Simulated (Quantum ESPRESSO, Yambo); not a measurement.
# A GW chain in Yambo: BaO2 (Cmmm), part 3 of 3

How does a plane-wave GW calculation on BaO2 (Cmmm) run from the first input to the gap?

Quantum ESPRESSO 7.5 and Yambo 5.3.0; LDA and many-body steps on it, plane waves. Known limits of the many-body steps: not at the basis limit; no spin-orbit coupling; coarse k mesh.

So far. Step 3 (Bands along the symmetry lines): The gap is 2.208 eV, as in the run before at this level. Step 4 (Empty states on the mesh, 4×4×4 mesh, 178 bands): On this mesh the gap is 2.208 eV.

## Step 6: Screening and self-energy, 4×4×4 mesh, 178 bands, screening to 176.9 eV

Now the one-shot GW correction: screening in the RPA, then the self-energy of the levels asked for.

This step: G0W0 on LDA, plane waves, norm-conserving pseudopotentials.

Contents of gw3.in:

```
HF_and_locXC
gw0
dyson
ppa
em1d
rim_cut
RandQpts= 1000000
RandGvec= 1 RL
EXXRLvcs= 72 Ry
VXCRLvcs= 288 Ry
Chimod= "HARTREE"
% BndsRnXp
 1 | 178 |
%
NGsBlkXp= 13 Ry
% LongDrXp
 1 | 1 | 1 |
%
% GbndRnge
 1 | 178 |
%
DysSolver= "n"
ExtendOut
PPAPntXp= 27.21138 eV
% QPkrange
 21 | 21 | 10 | 13 |
 1 | 1 | 10 | 13 |
%
```

Launch:

```sh
$ OMP_NUM_THREADS=1 mpirun -n 4 yambo -F gw3.in -J gw3 -C gw3 > gw3.log
```

Output:

```text
 Yambo, version 5.3.0

 [02] CORE Variables Setup
 =========================

  [... cell, symmetries and grids as in the set-up ...]

  [02.05] Energies & Occupations
  ==============================

  [X] === General ===
  [X] Electronic Temperature                        :  0.000000  0.000000 [eV K]
  [X] Bosonic    Temperature                        :  0.000000  0.000000 [eV K]
  [X] Finite Temperature mode                       : no
  [X] El. density                                   :  0.39123E+24 [cm-3]
  [X] Fermi Level                                   :  6.955501 [eV]

  [X] === Gaps and Widths ===
  [X] Conduction Band Min                           :  2.207563 [eV]
  [X] Valence Band Max                              :  0.000000 [eV]
  [X] Filled Bands                                  :  11
  [X] Empty Bands                                   :   12  178
  [X] Direct Gap                                    :  2.352642 [eV]
  [X] Direct Gap localized at k                     :  1
  [X] Indirect Gap                                  :  2.207563 [eV]
  [X] Indirect Gap between kpts                     :  21   1
  [X] Last valence band width                       :  1.303748 [eV]
  [X] 1st conduction band width                     :  1.787294 [eV]

 [03] Transferred momenta grid and indexing
 ==========================================

 IBZ Q-points                                      :  21
 BZ  Q-points                                      :   64

 K/Q-points units:
 rlu = crystal or reduced units; cc = cartesian coordinates; iku = interal k-units

 Q [ 1]         [rlu]:  0.000000  0.000000  0.000000
 Q [ 2]         [rlu]:  0.000000  0.000000  0.250000
 Q [ 3]         [rlu]:  0.000000  0.000000 -0.500000
 Q [ 4]         [rlu]: -0.31392E-16  0.25000       0.0000
 Q [ 5]         [rlu]: -0.31392E-16  0.25000      0.25000
 Q [ 6]         [rlu]: -0.31392E-16  0.25000     -0.50000
 Q [ 7]         [rlu]:  0.62783E-16 -0.50000       0.0000
 Q [ 8]         [rlu]:  0.62783E-16 -0.50000      0.25000
 Q [ 9]         [rlu]:  0.62783E-16 -0.50000     -0.50000
 Q [10]         [rlu]:  0.250000  0.250000  0.000000
     [... 9 further rows ...]
 Q [20]         [rlu]:  0.500000 -0.500000  0.250000
 Q [21]         [rlu]:  0.500000 -0.500000  0.500000

 [04] Coloumb potential Random Integration (RIM)
 ===============================================

  [04.01] RIM initialization
  ==========================

  * Diagonal components only detected *

  8 x (sBL volume)        :  0.081708 [a.u.]
  sBZ random points       :  1000000
  Points outside the sBZ  :   7992931
  RL volume               :  0.653665 [a.u.]
  Integrated volume       :  0.654243 [a.u.]

  [04.02] RIM integrals
  =====================

  Gamma point sphere radius             :  0.078712 [a.u.]
  Points outside the sphere             :   799693
  [Int_sBZ(q=0) 1/q^2]*(Vol_sBZ)^(-1/3) =:  7.701057
                                 should be <:  7.795600

  Summary of Coulomb integrals for non-metallic bands |Q|[au] RIM/Bare

  Q [1] 0.100000E-4 0.987872 * Q [16] 0.209882 1.014117
  Q [2] 0.226880 1.080104 * Q [4] 0.238784 1.065053
  Q [17] 0.309071 1.046250 * Q [5] 0.329382 1.054537
  Q [13] 0.380944 1.016938 * Q [19] 0.419763 1.007319
  Q [10] 0.428977 1.025008 * Q [14] 0.443388 1.019315
  Q [3] 0.453760 1.026040 * Q [20] 0.477154 1.011734
  Q [7] 0.477569 1.018119 * Q [11] 0.485280 1.022636
  Q [18] 0.499949 1.020148 * Q [6] 0.512754 1.021293
  Q [8] 0.528722 1.017143 * Q [15] 0.592467 1.013546
  Q [21] 0.618142 1.010835 * Q [12] 0.624436 1.014676
  Q [9] 0.658764 1.012311

 [05] Dipoles
 ============

  [05.01] Setup: observables and procedures
  =========================================

 [06] Dynamic Dielectric Matrix (PPA)
 ====================================

 [WR./gw3//ndb.pp]---------------------------------------------------------------
  Brillouin Zone Q/K grids (IBZ/BZ)                :   21   64   21   64
  RL vectors                                       :   5301 [WF]
  Coulomb cutoff potential                         : none
  Electronic Temperature                           :  0.000000 [K]
  Bosonic    Temperature                           :  0.000000 [K]
  PPA    diel. fun.  energies                      : Slater exchange(X)+Perdew & Wang(C)
  wavefunctions                                    : Slater exchange(X)+Perdew & Wang(C)
  Global Gauge                                     : length
  X matrix size                                    :  307
  X band range                                     :    1  178
  X e/h energy range                               : -1.000000 -1.000000 [eV]
  X Time ordering                                  : R
  X Hxc Kernel                                     : HARTREE
  X Drude frequency                                :  0.000000  0.000000
  X poles                                          :  100.0000 [o/o]
  RL vectors in the sum                            :   5301
  [r,Vnl] included                                 : yes
  Field direction                                  :  0.577350E-5  0.577350E-5  0.577350E-5
  BZ energy Double Grid                            : no
  BZ energy DbGd points                            : 0
  BZ Q point size factor                           : -1.000000
  X Optical Averaged directions                    : none

 [07] Local Exchange-Correlation + Non-Local Fock
 ================================================

 [VXC] Plane waves :  31347
 [EXS] Plane waves :   3923

 QP @ state[ 1 ] K range:  1  1
 QP @ state[ 1 ] b range:  10  13
 QP @ state[ 2 ] K range:  21  21
 QP @ state[ 2 ] b range:  10  13

 [xc] Functional : Slater exchange(X)+Perdew & Wang(C)
 [xc] LIBXC used to calculate xc functional
  PP Number of Atomic Species                      :  2
  NLCC RL compoments                               :  31347
  PP Number of Atomic Species                      :  2
  NLCC RL compoments                               :  31347

 [xc] E_xc :  -10.51390 [Ha]
      E_xc :  -21.02779 [Ry]

  Local XC kind (lXC) : Slater exchange(X)+Perdew & Wang(C)
  Non-Local XC kind (nlXC) : Hartree-Fock

  Corrections @ K [1] :  [eV]
 <10|nlXC|10> = -23.46799  0.23744E-17 <10|lXC|10> = -17.79761 -0.24684E-23
 <11|nlXC|11> = -25.06547  0.14250E-16 <11|lXC|11> = -19.42509 -0.40208E-24
 <12|nlXC|12> = -4.620770  0.27387E-17 <12|lXC|12> = -9.535905 -0.37763E-15
 <13|nlXC|13> = -5.280546 -0.68044E-18 <13|lXC|13> = -10.26605 -0.20680E-23

  Corrections @ K [21] :  [eV]
 <10|nlXC|10> = -23.72461 -0.11450E-16 <10|lXC|10> = -18.20142 -0.47204E-16
 <11|nlXC|11> = -25.37043  0.88578E-17 <11|lXC|11> = -19.71701  0.49538E-25
 <12|nlXC|12> = -8.897261  0.64866E-18 <12|lXC|12> = -14.24977 -0.28323E-15
 <13|nlXC|13> = -9.159652 -0.13648E-17 <13|lXC|13> = -15.65216  0.47204E-15

  [07.01] Hartree-Fock occupations report
  =======================================

  [Hartree-Fock] === General ===
  [Hartree-Fock] Electronic Temperature             :  0.000000  0.000000 [eV K]
  [Hartree-Fock] Bosonic    Temperature             :  0.000000  0.000000 [eV K]
  [Hartree-Fock] Finite Temperature mode            : no
  [Hartree-Fock] El. density                        :  0.39123E+24 [cm-3]
  [Hartree-Fock] Fermi Level                        :  6.955501 [eV]

  [Hartree-Fock] === Gaps and Widths ===
  [Hartree-Fock] Conduction Band Min                :  2.328973 [eV]
  [Hartree-Fock] Valence Band Max                   : -0.110194 [eV]
  [Hartree-Fock] Filled Bands                       :  11
  [Hartree-Fock] Empty Bands                        :   12  178
  [Hartree-Fock] Direct Gap                         :  2.631655 [eV]
  [Hartree-Fock] Direct Gap localized at k          :  19
  [Hartree-Fock] Indirect Gap                       :  2.439168 [eV]
  [Hartree-Fock] Indirect Gap between kpts          :  20  16
  [Hartree-Fock] Last valence band width            :  5.675259 [eV]
  [Hartree-Fock] 1st conduction band width          :  5.481711 [eV]

 [08] Dyson equation: Newton solver
 ==================================

  [08.01] G0W0 (W PPA)
  ====================

  [  GW  ] Bands range     :    1  178
  [GW/PPA] G damping       :  0.100000 [eV]

  QP @ state[ 1 ] K range:  1  1
  QP @ state[ 1 ] b range:  10  13
  QP @ state[ 2 ] K range:  21  21
  QP @ state[ 2 ] b range:  10  13

   Sc/G bands                                       :    1  178
   Sc/G damping                                     :  0.100000 ev
   Sc bands terminator                              : no
   Sx RL components                                 :   3923

   QP @ state[ 1 ] K range                          :  1  1
   QP @ state[ 1 ] b range                          :  10  13
   QP @ state[ 2 ] K range                          :  21  21
   QP @ state[ 2 ] b range                          :  10  13
   GF energies kind                                 : Slater exchange(X)+Perdew & Wang(C)
   GF WF`s kind                                     : Slater exchange(X)+Perdew & Wang(C)
   Xs energies kind                                 : Slater exchange(X)+Perdew & Wang(C)
   Xs WF`s kind                                     : Slater exchange(X)+Perdew & Wang(C)

 [11] Game Over & Game summary
```

This step gave:

```yaml
g0w0_gap_on_the_points_computed: 4.117 eV
starting_gap_on_the_mesh: 2.208 eV
k_of_the_valence_top: -0.5, -0.5, -0.5
k_of_the_conduction_bottom: 0, 0, 0
least_direct_g0w0_gap_on_the_computed_points: 4.294 eV
z_at_the_valence_top: 0.7676
z_at_the_conduction_bottom: 0.8558
```

The gap on the mesh goes from 2.21 eV to 4.12 eV, a correction of +1.91 eV.

Limits: finite bands, cutoff and mesh; no spin-orbit coupling; coarse k mesh. v1 is the top filled band, c1 the lowest empty one. The levels before and after the correction (eV, zero at the valence-band top of each column):

```csv
,conduction bottom,valence top
Kohn-Sham,2.21,0.00
G0W0,4.12,0.00
```

```csv
,level,energy (eV)
Kohn-Sham,Γ v2,-0.926
Kohn-Sham,Γ v1,-0.145
Kohn-Sham,Γ c1,2.208
Kohn-Sham,Γ c2,3.495
Kohn-Sham,(-0.5 -0.5 -0.5) v2,-0.568
Kohn-Sham,(-0.5 -0.5 -0.5) v1,0.000
Kohn-Sham,(-0.5 -0.5 -0.5) c1,2.458
Kohn-Sham,(-0.5 -0.5 -0.5) c2,5.495
G0W0,Γ v2,-1.069
G0W0,Γ v1,-0.177
G0W0,Γ c1,4.117
G0W0,Γ c2,5.401
G0W0,(-0.5 -0.5 -0.5) v2,-0.710
G0W0,(-0.5 -0.5 -0.5) v1,0.000
G0W0,(-0.5 -0.5 -0.5) c1,4.646
G0W0,(-0.5 -0.5 -0.5) c2,7.957
```

## Step 7: Where the time went

Times are wall times on the hardware named with each run, good to a factor of about two.

```csv
step,time,memory (GiB)
ground state,11 s,0.3
bands along the symmetry lines,7.4 s,0.24
empty states on the mesh,33 s,0.45
```

## Step 8: What came out

```
LDA gap              : 2.21 eV, indirect
G0W0 gap on the mesh : 4.12 eV
GW settings          : 4×4×4 mesh, 178 bands, screening to 176.9 eV, Godby-Needs plasmon pole
known limits         : not at the basis limit; no spin-orbit coupling; coarse k mesh
```

In words: G0W0 moves the gap on the mesh from 2.21 eV to 4.12 eV (+1.91 eV), with Z of 0.77 and 0.86 at the edges. Only 2 of the mesh's irreducible points were corrected, so a valley elsewhere could overtake. The dearest step here is «screening and self-energy». Bands and cutoff are finite, so the gap is not at the basis limit. The miss can reach some tenths of an eV and take either sign; the mesh is an error of its own. In the G0W0 run levels were corrected at 2 k points alone, so a gap called «on the mesh» is the least over those, and an edge elsewhere would be missed. The 4×4×4 mesh is coarse for this cell, which bears on the long-range parts of exchange and screening. The many-body steps are scalar-relativistic: spin-orbit coupling is not in them.

[Paths, hosts, dates, memory and timing lines, banners, echoed tables and standing remarks are left out of the program output.]

[Logs are printed without paths, hosts, clocks, repeated set-up lines and the standing remarks that a program may print on its own settings, such as how far it seeks lower states.]

[Runs of the session that timed out or met a known fault of the program may be left out.]

[Hosts, paths, dates, database ids (printed as entryN), source tags and the programs' standing remarks are cut or masked in the printed files.]
